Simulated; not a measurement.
# Angle-resolved view of monolayer TlF, part 4 of 4

Aim: the bands that angle-resolved photoemission would see on monolayer TlF, and the vacuum level. Spin–orbit coupling is left out of the bands unless a step names it.

DFT, LDA, plane-wave PAW, default files, scalar-relativistic.

So far, gap on the k-mesh (eV): step 2 (the crystal that the slab is cut from) 1.60.

## 5. Density and potential on the grid

The density, the localisation function and the potential are written on the grid, to look at the bonding.

input.yaml reads:

```yaml
crystal:
  lattice:
    - [5.1848, 0.0, 0.0]
    - [0.0, 5.1916, 0.0]
    - [0.0, 0.0, 18.1240054]
  atoms:
    - { symbol: Tl, position: [0.25, 0.7387024096, 0.5928770965] }
    - { symbol: Tl, position: [0.75, 0.2612975904, 0.5928770965] }
    - { symbol: F, position: [0.25, 0.2083642861, 0.5560954967] }
    - { symbol: F, position: [0.75, 0.7916357139, 0.5560954967] }
    - { symbol: F, position: [0.25, 0.7089298248, 0.4620321758] }
    - { symbol: F, position: [0.75, 0.2910701752, 0.4620321758] }
    - { symbol: Tl, position: [0.25, 0.2387496198, 0.4252319561] }
    - { symbol: Tl, position: [0.75, 0.7612503802, 0.4252319561] }
kpoints:
  mp_grid: { grid: [6, 6, 1] }
scf:
  occupations: { method: fermi_dirac, width: 0.02 }
  n_extra_bands: 8
hamiltonian:
  xc: lda
  pseudopotentials: { kind: paw }
output:
  forces: true
  write_density: true
  write_potential: true
  elf: true
  volumetric_format: npy
efield:
  axis: 3
  dipole_correction: true
```

Run with:

```console
dft run input.yaml --threads 4 --pin off --max-ram 12288MiB --backend cpu --events-out ev --progress --plain --runs-dir out
```

Numbers of over 12 decimals in the logs are rounded to 6 here.

Output:

```text
[...]
Crystal: 8 atoms, lattice volume = 487.851 Å³
Basis set: ecut = 420 eV, 9581 PW (Γ)
Bands: 48, of which v1, the nominal top of the filled ones, is band 40 counted from 1 (39 counted from 0)
Symmetry: 4 space group operations
[...]
k-points: 16 of 36
[...]
SCF iter   1: F=—  HF=-47762.958450 eV  |F-HF|=—  |Δ(HF+E_count)|=         —  Δρ=9.43e-3  dr2=3.37e-1  ethr=1.77e-3  p=-0.000 e·Å  D=-1.02e-4 V/Å  ΔV_dip=0.00 eV  dr2_dipole=7.49e-8  V_vac-E_F(+/−)=4.28/4.28 eV  ⟨swp⟩=6.9  Hψ=2829  notcnv=0
[...]
SCF iter   7: F=-47762.869958 eV  HF=-47762.869958 eV  |F-HF|=4.15e-8  |Δ(HF+E_count)|=   2.76e-7  Δρ=2.68e-6  dr2=5.14e-8  ethr=1.25e-10  p=-0.000 e·Å  D=-1.72e-4 V/Å  ΔV_dip=0.00 eV  dr2_dipole=1.73e-11  V_vac-E_F(+/−)=4.35/4.35 eV  ⟨swp⟩=16.2  Hψ=6355  notcnv=0
SCF 1 converged in 7 iterations: F = -47762.869958 eV  dr2 = 5.14e-8
[...]
SCF converged after 7 iterations
Free energy (F): -47762.869958 eV
[...]
Internal energy: -47762.869958 eV  (E = F + TS)
E sigma→0 (E₀):  -47762.869958 eV
Fermi energy:    -0.589167 eV
Dipole field:    D = -0.000168 V/Å  (p = -0.000453 e·Å, saw-weighted, corrected)
Work function:   Φ+ = 4.3490 eV   Φ− = 4.3462 eV
[...]
--- Forces (eV/Å), atoms counted from 1 ---
  atom   1  Tl     0.00000000    -0.00309318     0.04691521
  atom   2  Tl     0.00000000     0.00309318     0.04691521
  atom   3  F      0.00000000     0.01981444     0.02113168
  atom   4  F      0.00000000    -0.01981444     0.02113168
  atom   5  F      0.00000000     0.01488157    -0.02624703
  atom   6  F      0.00000000    -0.01488157    -0.02624703
  atom   7  Tl     0.00000000    -0.00247777    -0.04283211
  atom   8  Tl     0.00000000     0.00247777    -0.04283211
  max |Σ_I F_I| component: 2.06e-3 eV/Å
--- Band table (eV; the first three rows and the last of 16) ---
  k-point 0: bands = [... 36 lower, -4.4802, -2.9406, -2.6984, -2.6292, 1.7383, 2.1941, 2.8844, 3.0246, ... 4 higher]
  k-point 1: bands = [... 36 lower, -4.2084, -2.9139, -2.6391, -2.5508, 1.8880, 2.3414, 2.7687, 3.0079, ... 4 higher]
  k-point 2: bands = [... 36 lower, -3.5752, -2.8445, -2.6699, -2.3642, 2.3374, 2.6036, 2.7149, 3.3599, ... 4 higher]
  k-point 15: bands = [... 36 lower, -2.3877, -2.3877, -2.3849, -2.3849, 1.1487, 1.1487, 1.1531, 1.1531, ... 4 higher]
```

Elapsed: 5.1 s, on 4 threads of AMD EPYC 9R14 (Zen 4), shared host; peak memory 0.97 GiB.

Numbers from this step:

```
ionisation potential, upper face                                    : 6.110 eV
upper vacuum level less the lowest empty level (Kohn–Sham affinity) : 2.611 eV
ionisation potential, lower face                                    : 6.107 eV
```

Electrostatic potential energy in the cb plane at fractional x = 0.250, with atoms of Tl and F within 0.2 Å of it. With pseudopotentials it is smooth inside the atoms' cores, unlike the true potential.

Ten even steps from '0' (-43 eV) to '9' (4 eV), each cell a mean:
```
99999999999999999999999987678999999999999999
99999999999999999999899851027999999999999999
99999999999999999994138720004899999999999999
99999999999999999992018820005899999999999999
99999999999999999997469862137999999999999999
99999999999999999999999987789999999999999999
99999999999999999866899999999999999999999999
99999999999999998300489988999999999999999999
99999999999999996000069512899999999999999999
99999999999999996000168301799999999999999999
99999999999999998411489745999999999999999999
99999999999999999877899999999999999999999999
```
Columns run along c (18.1 Å; values clipped at the 3rd and 97th percentile), rows up along b (5.2 Å). Atoms in or near the plane, at fractional coordinates: Tl at (0.59, 0.74), F at (0.56, 0.21), F at (0.46, 0.71), Tl at (0.43, 0.24).

ELF in the cb plane at fractional x = 0.250, with atoms of Tl and F within 0.2 Å of it. It is the smooth field of the valence electrons, not physical close to the nuclei.

Ten even steps from '0' (0.00) to '9' (0.79), each cell a mean:
```
00000000000000112111110013445553100000000000
00000000000000000036872144345676410000000000
00000000000000000279995241025677620000000000
00000000000000000289796241025677520000000000
00000000000000000149995144455676310000000000
00000000000000111112441023455553100000000000
00000000000013555443210111112110000000000000
00000000000136765533421687410000000000000000
00000000000257765300334999830000000000000000
00000000000147765300324979940000000000000000
00000000000035765544423899610000000000000000
00000000000002455544211343111210000000000000
```
Columns run along c (18.1 Å), rows up along b (5.2 Å). Atoms in or near the plane, at fractional coordinates: Tl at (0.59, 0.74), F at (0.56, 0.21), F at (0.46, 0.71), Tl at (0.43, 0.24).

Valence density in the cb plane at fractional x = 0.250, with atoms of Tl and F within 0.2 Å of it. It is the smooth field of the valence electrons, not physical close to the nuclei.

Values in units of 1e0 e/Å³, 7 rows by 16 columns, each cell a mean:
```
0.0 0.0 0.0 0.0 0.0 0.0 0.1 0.3 0.2 1.1 0.3 0.0 0.0 0.0 0.0 0.0
0.0 0.0 0.0 0.0 0.0 0.0 0.3 5.0 0.7 5.1 0.9 0.0 0.0 0.0 0.0 0.0
0.0 0.0 0.0 0.0 0.0 0.0 0.2 3.6 0.5 2.6 0.5 0.0 0.0 0.0 0.0 0.0
0.0 0.0 0.0 0.0 0.0 0.0 0.2 0.3 0.1 0.2 0.1 0.0 0.0 0.0 0.0 0.0
0.0 0.0 0.0 0.0 0.0 0.1 2.4 1.5 1.0 0.9 0.0 0.0 0.0 0.0 0.0 0.0
0.0 0.0 0.0 0.0 0.0 0.1 3.7 2.4 3.7 3.4 0.0 0.0 0.0 0.0 0.0 0.0
0.0 0.0 0.0 0.0 0.0 0.1 0.7 0.5 0.5 0.5 0.0 0.0 0.0 0.0 0.0 0.0
```
Columns run along c (18.1 Å), rows up along b (5.2 Å). Atoms in or near the plane, at fractional coordinates: Tl at (0.59, 0.74), F at (0.56, 0.21), F at (0.46, 0.71), Tl at (0.43, 0.24).

## 6. What came out

```
ionisation potential                                                          : 6.09 eV
electron affinity (Kohn–Sham)                                                 : 2.65 eV
Tl 5d centre of the filled part above −10 eV, from the plotted curve, layer 3 : -8.49 eV
Tl 5d centre of the filled part above −10 eV, from the plotted curve, layer 1 : -8.49 eV
```

The valence top of monolayer TlF lies 6.09 eV below the vacuum and the lowest empty level 2.65 eV. The gap on the path is nearly direct (the least direct gap, at a point between Y and S, is within 0.03 eV). The scalar-relativistic gap is 1.84 eV wider than in the crystal as given, the usual direction, since the bands that disperse along the stacking narrow in few sheets; relaxation of the sheet may add to it. At 1486.7 eV the valence spectrum has its highest listed peak within 13 eV at 8.6 eV (Tl 5d). The shell named is the one with most of the intensity, cross sections included, not always the one with most states there. Where the k-mesh misses a band edge that the path finds, ionisation potential and affinity are moved to the path's edges (step: bands). Semilocal functionals put filled localised shells such as Tl 5d too near the top of the filled states. Spin–orbit coupling is left out, which matters for the heavy atoms here. The affinity uses the Kohn–Sham gap, which is too small, so the true affinity is lower and the true ionisation potential usually higher.

[Logs are printed without paths, hosts, clocks, repeated set-up lines and the standing remarks that a program may print on its own settings, such as how far it seeks lower states.]

[Hosts, paths, dates, database ids (printed as entryN), source tags and the programs' standing remarks are cut or masked in the printed files.]

[Maps of the electrostatic potential energy from the program leave out the sawtooth potential of an applied field or a dipole correction, so their vacuum need not be flat; work functions include it.]
